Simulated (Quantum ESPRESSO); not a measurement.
## How biaxial strain moves the moments of CrCl3

Wanted: the trend of the moments of CrCl3 with biaxial strain.

Calculated with Quantum ESPRESSO 7.5; PBEsol with U = 3.5 eV on Cr d (ortho-atomic projectors); plane waves with GBRV 1.5 PBEsol potentials, no spin-orbit coupling.

### Step 1. The starting structure

The structure is trigonal, space group R-3 (No. 148). Conventional cell: a = 5.996 Å, b = 5.996 Å, c = 17.885 Å, α = 90.00°, β = 90.00°, γ = 120.00°. Nearest to Cr lie 6 Cl at 2.35 Å. Cl has 2 Cr at 2.35 Å nearest. Farther neighbours and most contacts between anions are not listed.

The cell comes from Materials Project 2023-11-01, a database of computed structures, and need not be the stable phase.

### Step 2. Biaxial 0.94, ferro ++

Lengths in the Cartesian xy plane scale by the factor; z is kept. Atoms keep their fractional places. Seeded atoms are those given a starting moment.

Input file pw.in:

```
&CONTROL
  calculation = 'scf'
  prefix = 'pwscf'
  outdir = './tmp'
  pseudo_dir = './pseudo'
  disk_io = 'nowf'
  tprnfor = .true.
  tstress = .true.
/
&SYSTEM
  ibrav = 0
  celldm(1) = 8
  nat = 8
  ntyp = 2
  ecutwfc = 40
  ecutrho = 280
  nbnd = 50
  occupations = 'smearing'
  smearing = 'fd'
  degauss = 0.00734986
  nspin = 2
  starting_magnetization(1) = 0.2143
  starting_magnetization(2) = 0
/
&ELECTRONS
  conv_thr = 1.6d-08
  electron_maxstep = 150
  mixing_beta = 0.3
/
ATOMIC_SPECIES
Cr     51.9961 cr_pbesol_v1.5.uspp.F.UPF
Cl     35.4500 cl_pbesol_v1.4.uspp.F.UPF
CELL_PARAMETERS alat
   0.6656965924848    0.3843401068740    1.4082561263661
  -0.6656965924848    0.3843401068740    1.4082561263661
   0.0000000000000   -0.7686802137504    1.4082561263661
ATOMIC_POSITIONS crystal
Cr      0.3334694100    0.3334694100    0.3334694100
Cr      0.6665305900    0.6665305900    0.6665305900
Cl      0.7189922000    0.0743753200    0.4306540800
Cl      0.9256246800    0.5693459200    0.2810078000
Cl      0.0743753200    0.4306540800    0.7189922000
Cl      0.5693459200    0.2810078000    0.9256246800
Cl      0.2810078000    0.9256246800    0.5693459200
Cl      0.4306540800    0.7189922000    0.0743753200
K_POINTS automatic
4 4 4 0 0 0
HUBBARD {ortho-atomic}
U Cr-3d 3.5000
```

Started as:

```bash
$ OMP_NUM_THREADS=1 mpirun -n 4 pw.x -nk 4 -in pw.in > pw.out
```

What it wrote:

```text
Program PWSCF v.7.5 starts

     Message from routine setup:
     using ibrav=0 with symmetry is DISCOURAGED, use correct ibrav instead

     K-points division:     npool     =       4
     Subspace diagonalization in iterative solution of the eigenvalue problem:

     bravais-lattice index     =            0
     lattice parameter (alat)  =       8.0000  a.u.
     unit-cell volume          =    1106.8656 (a.u.)^3
     number of atoms/cell      =            8
     number of atomic types    =            2
     number of electrons       =        70.00
     number of Kohn-Sham states=           50
     kinetic-energy cutoff     =      40.0000  Ry
     charge density cutoff     =     280.0000  Ry
     scf convergence threshold =      1.6E-08
     mixing beta               =       0.3000
     number of iterations used =            8  plain     mixing
     Exchange-correlation= SLA  PW   PSX  PSC
                           (   1   4  10   8   0   0   0)
     Hubbard projectors: ortho-atomic
     Hubbard parameters of DFT+U (Dudarev formulation) in eV:
     U(Cr-3d) =  3.5000

     Internal variables: lda_plus_u =T, lda_plus_u_kind = 0

     Internal variables: orbital_resolved =F, hub_pot_fix =F, apply_U = F

     celldm(1)=   8.000000  celldm(2)=   0.000000  celldm(3)=   0.000000
     celldm(4)=   0.000000  celldm(5)=   0.000000  celldm(6)=   0.000000

     crystal axes: (cart. coord. in units of alat)
               a(1) = (   0.665697   0.384340   1.408256 )
               a(2) = (  -0.665697   0.384340   1.408256 )
               a(3) = (   0.000000  -0.768680   1.408256 )

     reciprocal axes: (cart. coord. in units 2 pi/alat)
               b(1) = (  0.751093  0.433644  0.236699 )
               b(2) = ( -0.751093  0.433644  0.236699 )
               b(3) = ( -0.000000 -0.867287  0.236699 )

     PseudoPot. # 1 for Cr read from file:
     cr_pbesol_v1.5.uspp.F.UPF
     Pseudo is Ultrasoft + core correction, Zval = 14.0

     PseudoPot. # 2 for Cl read from file:
     cl_pbesol_v1.4.uspp.F.UPF
     Pseudo is Ultrasoft + core correction, Zval =  7.0

     atomic species   valence    mass     pseudopotential
     Cr               14.00    51.99610     Cr( 1.00)
     Cl                7.00    35.45000     Cl( 1.00)

     Starting magnetic structure
     atomic species   magnetization
     Cr              0.214
     Cl              0.000

      6 Sym. Ops., with inversion, found

   Cartesian axes

     site n.     atom                  positions (alat units)
         1        Cr     tau(   1) = (  -0.0000000  -0.0000000   1.4088310  )
         2        Cr     tau(   2) = (   0.0000000  -0.0000000   2.8159374  )
         3        Cl     tau(   3) = (   0.4291193  -0.0261123   1.7237359  )
         4        Cl     tau(   4) = (   0.2371736   0.3585720   2.5010325  )
         5        Cl     tau(   5) = (  -0.2371736  -0.3585720   1.7237359  )
         6        Cl     tau(   6) = (   0.1919457  -0.3846843   2.5010325  )
         7        Cl     tau(   7) = (  -0.4291193   0.0261123   2.5010325  )
         8        Cl     tau(   8) = (  -0.1919457   0.3846843   1.7237359  )

     number of k points=    14  Fermi-Dirac smearing, width (Ry)=  0.0073
                       cart. coord. in units 2pi/alat
        k(    1) = (   0.0000000   0.0000000   0.0000000), wk =   0.0156250
        k(    2) = (  -0.0000000  -0.2168219   0.0591748), wk =   0.0937500
        k(    3) = (   0.0000000   0.4336437  -0.1183497), wk =   0.0468750
        k(    4) = (  -0.1877732  -0.1084109   0.1183497), wk =   0.0937500
        k(    5) = (  -0.1877732   0.5420546  -0.0591748), wk =   0.0937500
        [... 9 further k-points ...]

     Dense  grid:    87517 G-vectors     FFT dimensions: (  72,  72,  72)

     Smooth grid:    37833 G-vectors     FFT dimensions: (  54,  54,  54)

     Check: negative core charge=   -0.000003
     Generating pointlists ...
     new r_m :   0.2198 (alat units)  1.7586 (a.u.) for type    1
     new r_m :   0.2198 (alat units)  1.7586 (a.u.) for type    2

     Initial potential from superposition of free atoms

     starting charge      67.9999, renormalised to      70.0000

     negative rho (up, down):  4.735E-02 4.750E-02

     STARTING HUBBARD OCCUPATIONS:

     =================== HUBBARD OCCUPATIONS ===================
     ------------------------ ATOM    1 ------------------------
     Tr[ns(  1)] (up, down, total) =   3.40000  0.00000  3.40000
     Atomic magnetic moment for atom   1 =   3.40000
     [... lines left out ...]
     ------------------------ ATOM    2 ------------------------
     Tr[ns(  2)] (up, down, total) =   3.40000  0.00000  3.40000
     Atomic magnetic moment for atom   2 =   3.40000
     [... lines left out ...]
     Number of occupied Hubbard levels =    6.8000

     Atomic wfc used for Hubbard projectors are orthogonalized

     Starting wfcs are   44 randomized atomic wfcs +    6 random wfcs

     Self-consistent Calculation

     iteration #  1     ecut=    40.00 Ry     beta= 0.30
     Davidson diagonalization with overlap
     ethr =  1.00E-02,  avg # of iterations =  5.4

     =================== HUBBARD OCCUPATIONS ===================
     ------------------------ ATOM    1 ------------------------
     Tr[ns(  1)] (up, down, total) =   3.75145  0.54289  4.29433
     Atomic magnetic moment for atom   1 =   3.20856
     [... lines left out ...]
     ------------------------ ATOM    2 ------------------------
     Tr[ns(  2)] (up, down, total) =   3.75145  0.54289  4.29433
     Atomic magnetic moment for atom   2 =   3.20856
     [... lines left out ...]
     Number of occupied Hubbard levels =    8.5887

     Threshold (ethr) on eigenvalues was too large:
     Diagonalizing with lowered threshold

     Davidson diagonalization with overlap
     ethr =  5.16E-04,  avg # of iterations =  3.7

     negative rho (up, down):  4.602E-02 4.718E-02

     total energy              =    -550.27666403 Ry
     estimated scf accuracy    <       0.42287727 Ry

     total magnetization       =     6.00 Bohr mag/cell
     absolute magnetization    =     6.94 Bohr mag/cell

     iteration #  2     ecut=    40.00 Ry     beta= 0.30
     Davidson diagonalization with overlap
     ethr =  6.04E-04,  avg # of iterations =  2.8

     negative rho (up, down):  4.454E-02 4.887E-02

     total energy              =    -550.31635403 Ry
     estimated scf accuracy    <       0.08699023 Ry

     total magnetization       =     6.00 Bohr mag/cell
     absolute magnetization    =     6.71 Bohr mag/cell

     [... further iterations left out ...]

     iteration # 12     ecut=    40.00 Ry     beta= 0.30
     Davidson diagonalization with overlap
     ethr =  2.14E-10,  avg # of iterations =  2.3

     negative rho (up, down):  4.354E-02 5.285E-02

     total energy              =    -550.34477829 Ry
     estimated scf accuracy    <       0.00000004 Ry

     total magnetization       =     6.00 Bohr mag/cell
     absolute magnetization    =     6.74 Bohr mag/cell

     iteration # 13     ecut=    40.00 Ry     beta= 0.30
     Davidson diagonalization with overlap
     ethr =  5.77E-11,  avg # of iterations =  2.0

     negative rho (up, down):  4.354E-02 5.286E-02

     Magnetic moment per site  (integrated on atomic sphere of radius R)
     atom   1 (R=0.220)  charge= 11.6072  magn=  2.6836
     atom   2 (R=0.220)  charge= 11.6072  magn=  2.6836
     atom   3 (R=0.220)  charge=  4.8705  magn= -0.0295
     atom   4 (R=0.220)  charge=  4.8705  magn= -0.0295
     atom   5 (R=0.220)  charge=  4.8705  magn= -0.0295
     atom   6 (R=0.220)  charge=  4.8705  magn= -0.0295
     atom   7 (R=0.220)  charge=  4.8705  magn= -0.0295
     atom   8 (R=0.220)  charge=  4.8705  magn= -0.0295

     End of self-consistent calculation

     =================== HUBBARD OCCUPATIONS ===================
     ------------------------ ATOM    1 ------------------------
     Tr[ns(  1)] (up, down, total) =   3.71995  0.63401  4.35397
     Atomic magnetic moment for atom   1 =   3.08594
     [... lines left out ...]
     ------------------------ ATOM    2 ------------------------
     Tr[ns(  2)] (up, down, total) =   3.71995  0.63401  4.35397
     Atomic magnetic moment for atom   2 =   3.08594
     [... lines left out ...]
     Number of occupied Hubbard levels =    8.7079

     [... lines left out ...]
     the Fermi energy is     5.9200 ev

!    total energy              =    -550.34477853 Ry
     estimated scf accuracy    <          4.5E-09 Ry
     smearing contrib. (-TS)   =      -0.00000020 Ry
     internal energy E=F+TS    =    -550.34477833 Ry

     The total energy is F=E-TS. E is the sum of the following terms:
     one-electron contribution =    -372.86494363 Ry
     hartree contribution      =     209.83237995 Ry
     xc contribution           =    -101.12171180 Ry
     ewald contribution        =    -286.45733503 Ry
     Hubbard energy            =       0.26683218 Ry

     total magnetization       =     6.00 Bohr mag/cell
     absolute magnetization    =     6.74 Bohr mag/cell

     convergence has been achieved in  13 iterations

     negative rho (up, down):  4.354E-02 5.286E-02

     Forces acting on atoms (cartesian axes, Ry/au):

     atom    1 type  1   force =     0.00000000    0.00000000   -0.00055463
     atom    2 type  1   force =     0.00000000    0.00000000    0.00055463
     atom    3 type  2   force =     0.01409516    0.02409856    0.03273541
     atom    4 type  2   force =    -0.01382238    0.02425605   -0.03273541
     atom    5 type  2   force =     0.01382238   -0.02425605    0.03273541
     atom    6 type  2   force =     0.02791754   -0.00015749   -0.03273541
     atom    7 type  2   force =    -0.01409516   -0.02409856   -0.03273541
     atom    8 type  2   force =    -0.02791754    0.00015749    0.03273541

     Total force =     0.105389     Total SCF correction =     0.000135

     Computing stress (Cartesian axis) and pressure

     negative rho (up, down):  4.354E-02 5.286E-02
          total   stress  (Ry/bohr**3)                   (kbar)     P=       98.10
   0.00076119   0.00000000  -0.00000000          111.97        0.00       -0.00
  -0.00000000   0.00076119   0.00000000           -0.00      111.97        0.00
  -0.00000000   0.00000000   0.00047833           -0.00        0.00       70.36

=------------------------------------------------------------------------------=
   JOB DONE.
=------------------------------------------------------------------------------=
```

Elapsed: 56 s, on 4 MPI ranks of Intel Xeon 6975P-C (Granite Rapids), shared host; peak memory 0.95 GiB.

Spin moment in the atom's sphere by atom:

| atom | spin moment in the atom's sphere (μB) |
| --- | --- |
| Cr1 | 2.68 |
| Cr2 | 2.68 |
| Cl3 | -0.03 |
| Cl4 | -0.03 |
| Cl5 | -0.03 |
| Cl6 | -0.03 |
| Cl7 | -0.03 |
| Cl8 | -0.03 |

Numbers from this step:

| Item | Value |
| --- | --- |
| smearing term TS | 2.74e-6 eV |
| pressure | 9.810 GPa |
| magnetization | 6 μB |
| absolute magnetization | 6.736 μB |
| final state | ferromagnetic |

### Step 3. Biaxial 0.94, antiferro +-

Changes to pw.in since step 2:

```diff
@@ -13,6 +13,6 @@
   nat = 8
-  ntyp = 2
+  ntyp = 3
   ecutwfc = 40
   ecutrho = 280
-  nbnd = 50
+  nbnd = 47
   occupations = 'smearing'
@@ -22,3 +22,4 @@
   starting_magnetization(1) = 0.2143
-  starting_magnetization(2) = 0
+  starting_magnetization(2) = -0.2143
+  starting_magnetization(3) = 0
 /
@@ -30,3 +31,4 @@
 ATOMIC_SPECIES
-Cr     51.9961 cr_pbesol_v1.5.uspp.F.UPF
+Cr1    51.9961 cr_pbesol_v1.5.uspp.F.UPF
+Cr2    51.9961 cr_pbesol_v1.5.uspp.F.UPF
 Cl     35.4500 cl_pbesol_v1.4.uspp.F.UPF
@@ -37,4 +39,4 @@
 ATOMIC_POSITIONS crystal
-Cr      0.3334694100    0.3334694100    0.3334694100
-Cr      0.6665305900    0.6665305900    0.6665305900
+Cr1     0.3334694100    0.3334694100    0.3334694100
+Cr2     0.6665305900    0.6665305900    0.6665305900
 Cl      0.7189922000    0.0743753200    0.4306540800
@@ -48,2 +50,3 @@
 HUBBARD {ortho-atomic}
-U Cr-3d 3.5000
+U Cr1-3d 3.5000
+U Cr2-3d 3.5000
```

What it wrote:

```text
     [... lines left out ...]
Program PWSCF v.7.5 starts
     [... lines left out ...]
     number of atoms/cell      =            8
     [... lines left out ...]
     number of electrons       =        70.00
     number of Kohn-Sham states=           47
     kinetic-energy cutoff     =      40.0000  Ry
     charge density cutoff     =     280.0000  Ry
     scf convergence threshold =      1.6E-08
     [... lines left out ...]
      3 Sym. Ops. (no inversion) found
     [... lines left out ...]
     number of k points=    14  Fermi-Dirac smearing, width (Ry)=  0.0073
     [... lines left out ...]
     iteration # 14     ecut=    40.00 Ry     beta= 0.30
     [... lines left out ...]
     Magnetic moment per site  (integrated on atomic sphere of radius R)
     atom   1 (R=0.220)  charge= 11.6052  magn=  2.6520
     atom   2 (R=0.220)  charge= 11.6052  magn= -2.6520
     atom   3 (R=0.220)  charge=  4.8705  magn=  0.0001
     atom   4 (R=0.220)  charge=  4.8705  magn= -0.0001
     atom   5 (R=0.220)  charge=  4.8705  magn=  0.0001
     atom   6 (R=0.220)  charge=  4.8705  magn= -0.0001
     atom   7 (R=0.220)  charge=  4.8705  magn= -0.0001
     atom   8 (R=0.220)  charge=  4.8705  magn=  0.0001
     [... lines left out ...]
     Tr[ns(  1)] (up, down, total) =   3.70625  0.64886  4.35511
     [... lines left out ...]
     Tr[ns(  2)] (up, down, total) =   0.64886  3.70624  4.35510
     [... lines left out ...]
     the Fermi energy is     5.8502 ev
!    total energy              =    -550.34411578 Ry
     estimated scf accuracy    <          2.0E-09 Ry
     smearing contrib. (-TS)   =      -0.00000012 Ry
     [... lines left out ...]
     total magnetization       =     0.00 Bohr mag/cell
     absolute magnetization    =     6.64 Bohr mag/cell
     convergence has been achieved in  14 iterations
     [... lines left out ...]
     Total force =     0.109425     Total SCF correction =     0.000078
     [... lines left out ...]
          total   stress  (Ry/bohr**3)                   (kbar)     P=       96.54
     [... lines left out ...]
```

Run time: 58 s. Hardware: 4 MPI ranks; peak memory 0.96 GiB.

Spin moment in the atom's sphere by atom:

| atom | spin moment in the atom's sphere (μB) |
| --- | --- |
| Cr1 | 2.65 |
| Cr2 | -2.65 |
| Cl3 | 0.00 |
| Cl4 | 0.00 |
| Cl5 | 0.00 |
| Cl6 | 0.00 |
| Cl7 | 0.00 |
| Cl8 | 0.00 |

This step gave:

- smearing term TS: 1.70e-6 eV
- pressure: 9.654 GPa
- magnetization: 0 μB
- absolute magnetization: 6.636 μB
- final state: antiferromagnetic

[end of part 1 of 2]

[Logs and program files are shortened in this print: banners, set-up blocks, solver, clock and traceback lines can be left out without a mark of their own.]

[Logs are printed without paths, hosts, clocks, repeated set-up lines and the standing remarks that a program may print on its own settings, such as how far it seeks lower states.]

[Hosts, paths, dates, database ids (printed as entryN), source tags and the programs' standing remarks are cut or masked in the printed files.]

[Where a cell is said to come from a database of computed structures, the database is the Materials Project.]
